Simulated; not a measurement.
# CrSbO4: checking a spin model with pencil and paper

The couplings of CrSbO4 come from one DFT run. What ordering temperature do they give in mean field, and can the program's values be reproduced by hand?

Program: an electronic-structure code. Level of theory: LDA with U = 3.5 eV on Cr d; plane-wave spin-polarised DFT, collinear, default PAW files, exchange couplings from one run's states. Results are calculated unless marked as measured.

In doubt: couplings from runs with rigid moments are approximate, which bears on exchange couplings and what follows from them.

## (1) The structure

The structure is tetragonal, space group I-4m2 (No. 119). The conventional cell has a = 3.967 Å, b = 3.967 Å, c = 9.682 Å, α = 90.00°, β = 90.00°, γ = 90.00°. Nearest to Cr lie 6 O at 2.02 to 2.03 Å. Sb has 6 O at 1.98 to 2.02 Å nearest. O has 1 Cr at 2.02 Å and 2 Sb at 2.02 Å nearest. Nearest to O lie 1 Sb at 1.98 Å and 2 Cr at 2.03 Å. Farther neighbours and most contacts between anions are not listed.

## (2) The couplings

input.yaml

```yaml
crystal:
  lattice:
    - [-3.9671169922, 3.9671169922, 9.6824801768]
    - [0.0, 0.0, 9.6824801768]
    - [0.0, 3.9671169922, 0.0]
  atoms:
    - { symbol: Cr, position: [0.5, 0.75, 0.5], spin: 2.5 }
    - { symbol: Cr, position: [0.0, 0.75, 0.5], spin: -2.5 }
    - { symbol: Sb, position: [0.0, 0.5, 0.0] }
    - { symbol: Sb, position: [0.5, 0.5, 0.0] }
    - { symbol: O, position: [0.5, 0.5417605, 0.5] }
    - { symbol: O, position: [0.0, 0.5417605, 0.5] }
    - { symbol: O, position: [0.0, 0.7046895, 0.0] }
    - { symbol: O, position: [0.5, 0.7046895, 0.0] }
    - { symbol: O, position: [0.5, 0.9582395, 0.5] }
    - { symbol: O, position: [0.0, 0.9582395, 0.5] }
    - { symbol: O, position: [0.0, 0.2953105, 0.0] }
    - { symbol: O, position: [0.5, 0.2953105, 0.0] }
magnetization:
  spin_polarized: true
kpoints:
  mp_grid: { grid: [4, 8, 8] }
  band_path:
    path:
      - [0.0, 0.0, 0.0]
      - [0.5, 0.0, 0.5]
      - [0.0, 0.0, 0.5]
      - [0.0, 0.0, 0.0]
      - [0.5, 0.5, 0.0]
      - [1.0, 0.5, 0.5]
      - [0.5, 0.5, 0.5]
    npoints: 11
hamiltonian:
  xc: lda
  hubbard:
    sites: [{ species: Cr, l: d, u_eff: 3.5, starting_ns: occupation_matrices }]
    projectors: ortho-atomic
scf:
  occupations: { method: fermi_dirac, width: 0.1 }
  lower_state_search: "off"
output:
  write_bands: true
  eigenstates:
    nscf_kmesh: { grid: [4, 8, 8] }
    top_band: c106
    exchange_couplings: { magnetic: [{ species: Cr }], moments: constrained }
checkpoint:
  read: ground.run
```

Launch:

```
$ dft run input.yaml --threads 4 --pin off --max-ram 8192MiB --backend cpu --events-out ev --progress --plain --runs-dir out
```

Numbers of over 12 decimals in the logs are rounded to 6 here.

Log:

```text
[...]
k-point 0 ↑: bands = [... 49 lower, 6.4061, 6.4061, 7.3970, 7.3970, 8.8059, 8.8561, 9.8929, 9.9018, ... 11 higher]
  k-point 1 ↑: bands = [... 49 lower, 6.4090, 6.5349, 7.0643, 7.1497, 9.3591, 9.3840, 10.0979, 10.1614, ... 11 higher]
  k-point 2 ↑: bands = [... 49 lower, 6.5234, 6.6847, 6.7599, 7.2249, 10.1916, 10.3786, 10.5730, 10.5942, ... 11 higher]
  k-point 38 ↓: bands = [... 49 lower, 6.6591, 6.7856, 6.7856, 7.7535, 10.5495, 11.0159, 11.3166, 11.3166, ... 11 higher]
Occupation matrices written to <dir>
[key lines of the parts left out:]
SCF converged after 12 iterations
Magnetization: 0.0000 μB (53.0000 up, 53.0000 down)
Free energy (F): -23753.620432 eV
Fermi energy:    8.321015 eV
```

The job ended after 12 min (4 threads of Arm Neoverse V1, shared host; peak memory 2.9 GiB; 48 min of CPU time).

This run about the antiferromagnetic state, at constrained moments, gave the couplings below. The convention is E = −Σ J_ij e_i·e_j over ordered pairs of unit vectors, so every pair counts twice and J > 0 favours parallel moments. The Cr atoms that carry the moments see the same couplings, so one of them stands for all; s is +1 for neighbours whose moment is parallel in this state and −1 for opposed ones.

```csv
distance (Å),neighbours z,s,J (meV)
3.97,4,+1,2.29
5.60,8,-1,-0.0395
5.61,4,+1,-0.104
7.92,16,-1,0.0157
7.93,4,+1,-0.118
```

Shells beyond 7.93 Å are left out: from this cut on the running sum stays, over the next shells, within 2.5 % of the sum out to 11.2 Å, so closeness to the program's value is partly built in; the exercise shows the formula.

## (3) The molecular field

Replace the neighbours of one spin by their thermal mean, ⟨e_j⟩ = s_j m ẑ. Since each pair enters the energy twice, the spin feels E = −h e_z with h = 2 J₀ m and J₀ = Σ z s J. A classical unit vector in this field has m = L(h/k_BT), and the Langevin function starts as L(x) ≈ x/3. A solution with m ≠ 0 first appears where 2 J₀/(3 k_BT) = 1.

| distance (Å) | z × s × J | term (meV) | running J₀ (meV) | 2 J₀/3k_B (K) |
| --- | --- | --- | --- | --- |
| 3.97 | 4 × (+1) × (2.29) | 9.16 | 9.16 | 70.9 |
| 5.60 | 8 × (-1) × (-0.0395) | 0.316 | 9.48 | 73.3 |
| 5.61 | 4 × (+1) × (-0.104) | -0.416 | 9.06 | 70.1 |
| 7.92 | 16 × (-1) × (0.0157) | -0.251 | 8.81 | 68.2 |
| 7.93 | 4 × (+1) × (-0.118) | -0.472 | 8.34 | 64.5 |

With k_B = 0.08617 meV/K: T = 2 × 8.337 / (3 × 0.08617) = 64.5 K. The program, summing all shells, gives 64.6 K.

## (4) Energies of other orders

The energy of a collinear order is −Σ z s J a spin, with the signs s of that order. Summed by program over every pair out to 11.2 Å, against the free energies of self-consistent runs at a smearing of 0.1 eV (meV a magnetic atom, above «antiferro q=(1/2,1/2,1/2) +−»; q in fractions of the reciprocal vectors of the smallest cell):

| typed order | from the couplings | self-consistent | largest moment (μB) |
| --- | --- | --- | --- |
| ferro + | 0.138 | 0.128 | 2.49 |
| antiferro q=(0,1/2,0) +− | 8.40 | 8.51 | 2.47 |
| antiferro q=(0,0,1/2) +− | 18.4 | 18.9 | 2.45 |

## (5) Outcome

* J₀ from the table: 8.34 meV
* mean-field temperature by hand: 64.5 K
* mean-field temperature of the program: 64.6 K

The table gives J₀ = 8.34 meV and a mean-field temperature of 64.5 K, 0.15 % from the program's value. Summed by distance, the neighbours at 3.97 Å support the order most, with 9.16 meV. The negative terms, 3 of 5, work against the order and lower J₀ by 1.14 meV together. The couplings miss the energies of the other orders by up to 8 %; leaving out the last 1 Å of pairs moves the sums by under 0.01 meV. Fluctuations lower the estimate: 22.4 K by Tyablikov, against 64.6 K in mean field.

What this leaves open: In sibling runs with other settings (the kind of rotation and strain; 6 of 6 at rigid moments) the mean-field temperature, where this order stays the lowest by its couplings, runs from 37.0 to 51.1 K; it is not, or not firmly, in 3 (rigid moments, uniaxial strain +2 % (along the conventional c) and uniaxial strain +4 % (along the conventional c)). This exercise is set only for crystals whose listed pairs give the program's mean-field value within 4 %, so that agreement is no test of the method. Temperatures are for classical spins of fixed length. The cell is a computed entry of a database, at its computed volume; whether it is the phase that this substance takes at low temperature was not checked, so the results belong to this structure alone. Left out of this account: 3 Monte Carlo runs that failed a check (kept pairs that miss the full mean field or do not join the spins in all directions, a cold end out of equilibrium, or a doubtful anisotropy). The program's own search for lower states was off in the run that this rests on.

[Logs and program files are shortened in this print: banners, set-up blocks, solver, clock and traceback lines can be left out without a mark of their own.]

[Logs are printed without paths, hosts, clocks, repeated set-up lines and the standing remarks that a program may print on its own settings, such as how far it seeks lower states.]

[Hosts, paths, dates, database ids (printed as entryN), source tags and the programs' standing remarks are cut or masked in the printed files.]

[Where a cell is said to come from a database of computed structures, the database is the Materials Project.]
